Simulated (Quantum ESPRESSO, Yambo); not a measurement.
# BN (Qingsongite): changed settings of a GW run in Yambo

What do changed inputs do to GW on BN (Qingsongite)?

Program: Yambo 5.3.0. Level of theory: PBE and many-body steps on it, plane waves. Results are calculated unless marked as measured.

### 1. Starting point

Symmetry: F-43m, No. 216, cubic system. Conventional cell: a = 3.615 Å, b = 3.615 Å, c = 3.615 Å, α = 90.00°, β = 90.00°, γ = 90.00°. Nearest to B lie 4 N at 1.57 Å. N has 4 B at 1.57 Å nearest. Farther neighbours and most contacts between anions are not listed.

As a file:

```xyz
2
Lattice="0.0000 1.8075 1.8075 1.8075 0.0000 1.8075 1.8075 1.8075 0.0000" Properties=species:S:1:pos:R:3 pbc="T T T"
B     0.0000    0.0000    0.0000
N     0.9037    0.9038    0.9037
```

The cell and positions come from the Crystallography Open Database and are kept as given unless a step says otherwise.

### 2. Base

This step: Yambo 5.3.0; G0W0 on PBE, plane waves, norm-conserving pseudopotentials.

Now the one-shot GW correction: screening in the RPA, then the self-energy of the levels asked for.

Contents of gw2.in:

```
HF_and_locXC
gw0
dyson
ppa
em1d
rim_cut
RandQpts= 1000000
RandGvec= 1 RL
EXXRLvcs= 72 Ry
VXCRLvcs= 288 Ry
Chimod= "HARTREE"
% BndsRnXp
 1 | 60 |
%
NGsBlkXp= 17 Ry
% LongDrXp
 1 | 1 | 1 |
%
% GbndRnge
 1 | 60 |
%
DysSolver= "n"
ExtendOut
PPAPntXp= 27.21138 eV
% QPkrange
 1 | 1 | 3 | 6 |
 31 | 31 | 3 | 6 |
%
```

Run with:

```
$ OMP_NUM_THREADS=1 mpirun -n 8 yambo -F gw2.in -J gw2 -C gw2 > gw2.log
```

Output:

```text
 Yambo, version 5.3.0

 [02] CORE Variables Setup
 =========================

  [... cell, symmetries and grids as in the set-up ...]

  [02.05] Energies & Occupations
  ==============================

  [X] === General ===
  [X] Electronic Temperature                        :  0.000000  0.000000 [eV K]
  [X] Bosonic    Temperature                        :  0.000000  0.000000 [eV K]
  [X] Finite Temperature mode                       : no
  [X] El. density                                   :  0.67737E+24 [cm-3]
  [X] Fermi Level                                   :  11.15554 [eV]

  [X] === Gaps and Widths ===
  [X] Conduction Band Min                           :  4.534824 [eV]
  [X] Valence Band Max                              :  0.000000 [eV]
  [X] Filled Bands                                  :   4
  [X] Empty Bands                                   :    5  143
  [X] Direct Gap                                    :  8.878136 [eV]
  [X] Direct Gap localized at k                     :  1
  [X] Indirect Gap                                  :  4.534824 [eV]
  [X] Indirect Gap between kpts                     :   1  31
  [X] Last valence band width                       :  6.366837 [eV]
  [X] 1st conduction band width                     :  6.090625 [eV]

 [03] Transferred momenta grid and indexing
 ==========================================

 IBZ Q-points                                      :   47
 BZ  Q-points                                      :  1000

 K/Q-points units:
 rlu = crystal or reduced units; cc = cartesian coordinates; iku = interal k-units

 Q [ 1]         [rlu]:  0.000000  0.000000  0.000000
 Q [ 2]         [rlu]: -0.95704E-17 -0.95704E-17  0.10000
 Q [ 3]         [rlu]: -0.16719E-16 -0.16719E-16  0.20000
 Q [ 4]         [rlu]:  0.86048E-18  0.86048E-18  0.30000
 Q [ 5]         [rlu]: -0.43125E-16 -0.43125E-16  0.40000
 Q [ 6]         [rlu]: -0.10686E-16 -0.10686E-16 -0.50000
 Q [ 7]         [rlu]: -0.86639E-17  0.10000      0.10000
 Q [ 8]         [rlu]: -0.10781E-16  0.10000      0.20000
 Q [ 9]         [rlu]: -0.16307E-17  0.10000      0.30000
 Q [10]         [rlu]:  0.86048E-18  0.10000      0.40000
     [... 35 further rows ...]
 Q [46]         [rlu]:  0.200000  0.400000 -0.300000
 Q [47]         [rlu]:  0.200000 -0.500000 -0.300000

 [04] Coloumb potential Random Integration (RIM)
 ===============================================

  [04.01] RIM initialization
  ==========================

  * Diagonal components only detected *

  8 x (sBL volume)        :  0.024898 [a.u.]
  sBZ random points       :  1000000
  Points outside the sBZ  :   7999624
  RL volume               :  3.112276 [a.u.]
  Integrated volume       :  3.112422 [a.u.]

  [04.02] RIM integrals
  =====================

  Gamma point sphere radius             :  0.052967 [a.u.]
  Points outside the sphere             :   799635
  [Int_sBZ(q=0) 1/q^2]*(Vol_sBZ)^(-1/3) =:  7.763403
                                 should be <:  7.795600

  Summary of Coulomb integrals for non-metallic bands |Q|[au] RIM/Bare

  Q [1] 0.100000E-4 0.995870 * Q [2] 0.159306 1.065375
  Q [7] 0.183951 1.063621 * Q [15] 0.260146 1.025346
  Q [8] 0.305049 1.019240 * Q [3] 0.318613 1.016906
  Q [16] 0.367902 1.013309 * Q [14] 0.400912 1.010248
  Q [32] 0.411327 1.010321 * Q [9] 0.450587 1.008591
  Q [17] 0.477919 1.007725 * Q [4] 0.477919 1.007625
[...]
Q [26] 0.915146 1.001909 * Q [31] 0.919756 1.002012
  Q [43] 0.919756 1.001892 * Q [44] 0.937971 1.001952
  Q [46] 0.951403 1.001765 * Q [30] 0.955839 1.001956
  Q [47] 0.990608 1.001767

 [WARNING] [Xp] User bands 1-60 break level degeneracy

 [05] Dipoles
 ============

  [05.01] Setup: observables and procedures
  =========================================

 [06] Dynamic Dielectric Matrix (PPA)
 ====================================

 [SLK-Inversion]  Pools        :  2
 [SLK-Inversion]  BLACS grid   :  2  2

 [WR./gw2//ndb.pp]---------------------------------------------------------------
  Brillouin Zone Q/K grids (IBZ/BZ)                :    47  1000    47  1000
  RL vectors                                       :  1211 [WF]
  Coulomb cutoff potential                         : none
  Electronic Temperature                           :  0.000000 [K]
  Bosonic    Temperature                           :  0.000000 [K]
  PPA    diel. fun.  energies                      : Perdew, Burke & Ernzerhof(X)+Perdew, Burke & Ernzerhof(C)
  wavefunctions                                    : Perdew, Burke & Ernzerhof(X)+Perdew, Burke & Ernzerhof(C)
  Global Gauge                                     : length
  X matrix size                                    :  137
  X band range                                     :    1   60
  X e/h energy range                               : -1.000000 -1.000000 [eV]
  X Time ordering                                  : R
  X Hxc Kernel                                     : HARTREE
  X Drude frequency                                :  0.000000  0.000000
  X poles                                          :  100.0000 [o/o]
  RL vectors in the sum                            :  1211
  [r,Vnl] included                                 : yes
  Field direction                                  :  0.577350E-5  0.577350E-5  0.577350E-5
  BZ energy Double Grid                            : no
  BZ energy DbGd points                            : 0
  BZ Q point size factor                           : -1.000000
  X Optical Averaged directions                    : none

 [07] Local Exchange-Correlation + Non-Local Fock
 ================================================

 [VXC] Plane waves :   6615
 [EXS] Plane waves :   893

 QP @ state[ 1 ] K range:  1  1
 QP @ state[ 1 ] b range:   3   6
 QP @ state[ 2 ] K range:  31  31
 QP @ state[ 2 ] b range:   3   6

 [xc] Functional : Perdew, Burke & Ernzerhof(X)+Perdew, Burke & Ernzerhof(C)
 [xc] LIBXC used to calculate xc functional
  PP Number of Atomic Species                      :  2
  NLCC RL compoments                               :   6615
  PP Number of Atomic Species                      :  2
  NLCC RL compoments                               :   6615

 [xc] E_xc :  -3.728768 [Ha]
      E_xc :  -7.457535 [Ry]

  Local XC kind (lXC) : Perdew, Burke & Ernzerhof(X)+Perdew, Burke & Ernzerhof(C)
  Non-Local XC kind (nlXC) : Hartree-Fock

  Corrections @ K [1] :  [eV]
 <3|nlXC|3> = -22.02077 -0.85936E-17 <3|lXC|3> = -18.51941 -0.75527E-15
 <4|nlXC|4> = -22.02078 -0.33345E-17 <4|lXC|4> = -18.51941  0.000000
 <5|nlXC|5> = -7.184726 -0.73215E-18 <5|lXC|5> = -13.77832 -0.18882E-15
 <6|nlXC|6> = -7.184727 -0.52443E-18 <6|lXC|6> = -13.77832  0.23602E-16

  Corrections @ K [31] :  [eV]
 <3|nlXC|3> = -21.61696 -0.90501E-18 <3|lXC|3> = -16.49611 -0.10031E-15
 <4|nlXC|4> = -21.61696  0.16424E-16 <4|lXC|4> = -16.49611 -0.10621E-15
 <5|nlXC|5> = -7.430741 -0.29971E-18 <5|lXC|5> = -12.57005  0.23602E-16
 <6|nlXC|6> = -6.801006 -0.27387E-18 <6|lXC|6> = -12.69606  0.28323E-15

 [08] Dyson equation: Newton solver
 ==================================

  [08.01] G0W0 (W PPA)
  ====================

  [  GW  ] Bands range     :    1   60
  [GW/PPA] G damping       :  0.100000 [eV]

  QP @ state[ 1 ] K range:  1  1
  QP @ state[ 1 ] b range:   3   6
  QP @ state[ 2 ] K range:  31  31
  QP @ state[ 2 ] b range:   3   6

   Sc/G bands                                       :    1   60
   Sc/G damping                                     :  0.100000 ev
   Sc bands terminator                              : no
   Sx RL components                                 :   893

   QP @ state[ 1 ] K range                          :  1  1
   QP @ state[ 1 ] b range                          :   3   6
   QP @ state[ 2 ] K range                          :  31  31
   QP @ state[ 2 ] b range                          :   3   6
   GF energies kind                                 : Perdew, Burke & Ernzerhof(X)+Perdew, Burke & Ernzerhof(C)
   GF WF`s kind                                     : Perdew, Burke & Ernzerhof(X)+Perdew, Burke & Ernzerhof(C)
   Xs energies kind                                 : Perdew, Burke & Ernzerhof(X)+Perdew, Burke & Ernzerhof(C)
   Xs WF`s kind                                     : Perdew, Burke & Ernzerhof(X)+Perdew, Burke & Ernzerhof(C)

 [11] Game Over & Game summary
```

The job ended after 2.9 min (8 MPI ranks of Arm Neoverse V1, shared host; peak memory 2.6 GiB; 23 min of CPU time).

This step gave:

| Property | Result |
| --- | --- |
| G0W0 gap on the points computed | 5.993 eV |
| starting gap on the mesh | 4.535 eV |
| k of the valence top | 0, 0, 0 |
| k of the conduction bottom | 0, -0.5, -0.5 |
| least direct G0W0 gap on the computed points | 10.92 eV |
| Z at the valence top | 0.8268 |
| Z at the conduction bottom | 0.8537 |

The gap on the mesh goes from 4.53 eV to 5.99 eV, a correction of +1.46 eV.

### 3. Fewer bands in the self-energy

gw7.in, as its differences from gw2.in of step 2:

```diff
@@ -19,3 +19,3 @@
 % GbndRnge
- 1 | 60 |
+ 1 | 14 |
 %
```

Run with:

```
$ OMP_NUM_THREADS=1 mpirun -n 8 yambo -F gw7.in -J gw7,gw2_W -C gw7 > gw7.log
```

Output:

```text
 Yambo, version 5.3.0

 [02] CORE Variables Setup
 =========================

  [... cell, symmetries and grids as in the set-up ...]

  [02.05] Energies & Occupations
  ==============================

  [X] === General ===
  [X] Electronic Temperature                        :  0.000000  0.000000 [eV K]
  [X] Bosonic    Temperature                        :  0.000000  0.000000 [eV K]
  [X] Finite Temperature mode                       : no
  [X] El. density                                   :  0.67737E+24 [cm-3]
  [X] Fermi Level                                   :  11.15554 [eV]

  [X] === Gaps and Widths ===
  [X] Conduction Band Min                           :  4.534824 [eV]
  [X] Valence Band Max                              :  0.000000 [eV]
  [X] Filled Bands                                  :   4
  [X] Empty Bands                                   :    5  143
  [X] Direct Gap                                    :  8.878136 [eV]
  [X] Direct Gap localized at k                     :  1
  [X] Indirect Gap                                  :  4.534824 [eV]
  [X] Indirect Gap between kpts                     :   1  31
  [X] Last valence band width                       :  6.366837 [eV]
  [X] 1st conduction band width                     :  6.090625 [eV]

 [03] Transferred momenta grid and indexing
 ==========================================

 IBZ Q-points                                      :   47
 BZ  Q-points                                      :  1000

 K/Q-points units:
 rlu = crystal or reduced units; cc = cartesian coordinates; iku = interal k-units

 Q [ 1]         [rlu]:  0.000000  0.000000  0.000000
 Q [ 2]         [rlu]: -0.95704E-17 -0.95704E-17  0.10000
 Q [ 3]         [rlu]: -0.16719E-16 -0.16719E-16  0.20000
[...]
Q [ 8]         [rlu]: -0.10781E-16  0.10000      0.20000
 Q [ 9]         [rlu]: -0.16307E-17  0.10000      0.30000
 Q [10]         [rlu]:  0.86048E-18  0.10000      0.40000
     [... 35 further rows ...]
 Q [46]         [rlu]:  0.200000  0.400000 -0.300000
 Q [47]         [rlu]:  0.200000 -0.500000 -0.300000

 [04] Coloumb potential Random Integration (RIM)
 ===============================================

 Summary of Coulomb integrals for non-metallic bands |Q|[au] RIM/Bare

 Q [1] 0.100000E-4 0.995870 * Q [2] 0.159306 1.065375
 Q [7] 0.183951 1.063621 * Q [15] 0.260146 1.025346
 Q [8] 0.305049 1.019240 * Q [3] 0.318613 1.016906
[...]
Q [43] 0.919756 1.001892 * Q [44] 0.937971 1.001952
 Q [46] 0.951403 1.001765 * Q [30] 0.955839 1.001956
 Q [47] 0.990608 1.001767

 [WARNING] [Xp] User bands 1-60 break level degeneracy

 [05] Dipoles
 ============

  [05.01] Setup: observables and procedures
  =========================================

 [06] Dynamic Dielectric Matrix (PPA)
 ====================================

   Sc/G bands                                       :   1  14
   Sc/G damping                                     :  0.100000 ev
   Sc bands terminator                              : no
   Sx RL components                                 :   893

   QP @ state[ 1 ] K range                          :  1  1
   QP @ state[ 1 ] b range                          :   3   6
   QP @ state[ 2 ] K range                          :  31  31
   QP @ state[ 2 ] b range                          :   3   6
   GF energies kind                                 : Perdew, Burke & Ernzerhof(X)+Perdew, Burke & Ernzerhof(C)
   GF WF`s kind                                     : Perdew, Burke & Ernzerhof(X)+Perdew, Burke & Ernzerhof(C)
   Xs energies kind                                 : Perdew, Burke & Ernzerhof(X)+Perdew, Burke & Ernzerhof(C)
   Xs WF`s kind                                     : Perdew, Burke & Ernzerhof(X)+Perdew, Burke & Ernzerhof(C)

 [11] Game Over & Game summary
```

Wall time 15 s (8 MPI ranks); peak memory 2.6 GiB; 2 min of CPU time.

Numbers from this step:

```
G0W0 gap on the points computed              : 5.764 eV
starting gap on the mesh                     : 4.535 eV
k of the valence top                         : 0, 0, 0
k of the conduction bottom                   : 0, -0.5, -0.5
least direct G0W0 gap on the computed points : 10.91 eV
Z at the valence top                         : 0.8329
Z at the conduction bottom                   : 0.8585
```

### 4. Exchange cutoff of one rydberg

gw8.in, as its differences from gw7.in of step 3:

```diff
@@ -8,3 +8,3 @@
 RandGvec= 1 RL
-EXXRLvcs= 72 Ry
+EXXRLvcs= 1 Ry
 VXCRLvcs= 288 Ry
@@ -19,3 +19,3 @@
 % GbndRnge
- 1 | 14 |
+ 1 | 60 |
 %
```

Run with:

```
$ OMP_NUM_THREADS=1 mpirun -n 8 yambo -F gw8.in -J gw8,gw2_W -C gw8 > gw8.log
```

Output:

```text
 Yambo, version 5.3.0

 [02] CORE Variables Setup
 =========================

  [... cell, symmetries and grids as in the set-up ...]

  [02.05] Energies & Occupations
  ==============================

  [X] === General ===
  [X] Electronic Temperature                        :  0.000000  0.000000 [eV K]
  [X] Bosonic    Temperature                        :  0.000000  0.000000 [eV K]
  [X] Finite Temperature mode                       : no
  [X] El. density                                   :  0.67737E+24 [cm-3]
  [X] Fermi Level                                   :  11.15554 [eV]

  [X] === Gaps and Widths ===
  [X] Conduction Band Min                           :  4.534824 [eV]
  [X] Valence Band Max                              :  0.000000 [eV]
  [X] Filled Bands                                  :   4
  [X] Empty Bands                                   :    5  143
  [X] Direct Gap                                    :  8.878136 [eV]
  [X] Direct Gap localized at k                     :  1
  [X] Indirect Gap                                  :  4.534824 [eV]
  [X] Indirect Gap between kpts                     :   1  31
  [X] Last valence band width                       :  6.366837 [eV]
  [X] 1st conduction band width                     :  6.090625 [eV]

 [03] Transferred momenta grid and indexing
 ==========================================

 IBZ Q-points                                      :   47
 BZ  Q-points                                      :  1000

 K/Q-points units:
 rlu = crystal or reduced units; cc = cartesian coordinates; iku = interal k-units

 Q [ 1]         [rlu]:  0.000000  0.000000  0.000000
 Q [ 2]         [rlu]: -0.95704E-17 -0.95704E-17  0.10000
 Q [ 3]         [rlu]: -0.16719E-16 -0.16719E-16  0.20000
[...]
Q [ 8]         [rlu]: -0.10781E-16  0.10000      0.20000
 Q [ 9]         [rlu]: -0.16307E-17  0.10000      0.30000
 Q [10]         [rlu]:  0.86048E-18  0.10000      0.40000
     [... 35 further rows ...]
 Q [46]         [rlu]:  0.200000  0.400000 -0.300000
 Q [47]         [rlu]:  0.200000 -0.500000 -0.300000

 [04] Coloumb potential Random Integration (RIM)
 ===============================================

 Summary of Coulomb integrals for non-metallic bands |Q|[au] RIM/Bare

 Q [1] 0.100000E-4 0.995870 * Q [2] 0.159306 1.065375
 Q [7] 0.183951 1.063621 * Q [15] 0.260146 1.025346
 Q [8] 0.305049 1.019240 * Q [3] 0.318613 1.016906
[...]
Q [43] 0.919756 1.001892 * Q [44] 0.937971 1.001952
 Q [46] 0.951403 1.001765 * Q [30] 0.955839 1.001956
 Q [47] 0.990608 1.001767

 [WARNING] [Xp] User bands 1-60 break level degeneracy

 [05] Dipoles
 ============

  [05.01] Setup: observables and procedures
  =========================================

 [06] Dynamic Dielectric Matrix (PPA)
 ====================================

   Sc/G bands                                       :    1   60
   Sc/G damping                                     :  0.100000 ev
   Sc bands terminator                              : no
   Sx RL components                                 :   9

   QP @ state[ 1 ] K range                          :  1  1
   QP @ state[ 1 ] b range                          :   3   6
   QP @ state[ 2 ] K range                          :  31  31
   QP @ state[ 2 ] b range                          :   3   6
   GF energies kind                                 : Perdew, Burke & Ernzerhof(X)+Perdew, Burke & Ernzerhof(C)
   GF WF`s kind                                     : Perdew, Burke & Ernzerhof(X)+Perdew, Burke & Ernzerhof(C)
   Xs energies kind                                 : Perdew, Burke & Ernzerhof(X)+Perdew, Burke & Ernzerhof(C)
   Xs WF`s kind                                     : Perdew, Burke & Ernzerhof(X)+Perdew, Burke & Ernzerhof(C)

 [11] Game Over & Game summary
```

Wall time 46 s (8 MPI ranks); peak memory 2.6 GiB; 6.2 min of CPU time.

The run ended normally, though the input holds a fault or crude settings.

The fault put into this input: exchange cutoff of one rydberg. It printed a gap of 3.63 eV, an artefact of the input.

### 5. Side by side

Times are wall times on 8 MPI ranks of Arm Neoverse V1, shared host, good to a factor of about two.

| run | mesh | bands | screening cutoff (eV) | DFT gap (eV) | gap on the mesh (eV) | direct (eV) | time |
| --- | --- | --- | --- | --- | --- | --- | --- |
| base | 10×10×10 | 60 | 231.3 | 4.535 | 5.993 | 10.922 | 2.9 min |
| fewer bands in the self-energy | 10×10×10 | 14 | 231.3 | 4.535 | 5.764 | 10.909 | 15 s |

### 6. Summary of results

```
base                           : 5.993 eV
fewer bands in the self-energy : 5.764 eV
known limits                   : not at the basis limit
```

What this shows: Fewer bands in the self-energy: −0.228 eV against base (keys changed: GbndRnge). Bands and cutoff are finite, so the gap is not at the basis limit. The miss can reach some tenths of an eV and take either sign; the mesh is an error of its own. In the G0W0 runs levels were corrected at 2 k points alone, so a gap called «on the mesh» is the least over those, and an edge elsewhere would be missed.

[Paths, hosts, dates, memory and timing lines, banners, echoed tables and standing remarks are left out of the program output.]

[Logs are printed without paths, hosts, clocks, repeated set-up lines and the standing remarks that a program may print on its own settings, such as how far it seeks lower states.]

[Runs of the session that timed out or met a known fault of the program may be left out.]

[Hosts, paths, dates, database ids (printed as entryN), source tags and the programs' standing remarks are cut or masked in the printed files.]

[This study's Quantum ESPRESSO runs used version 7.5.]
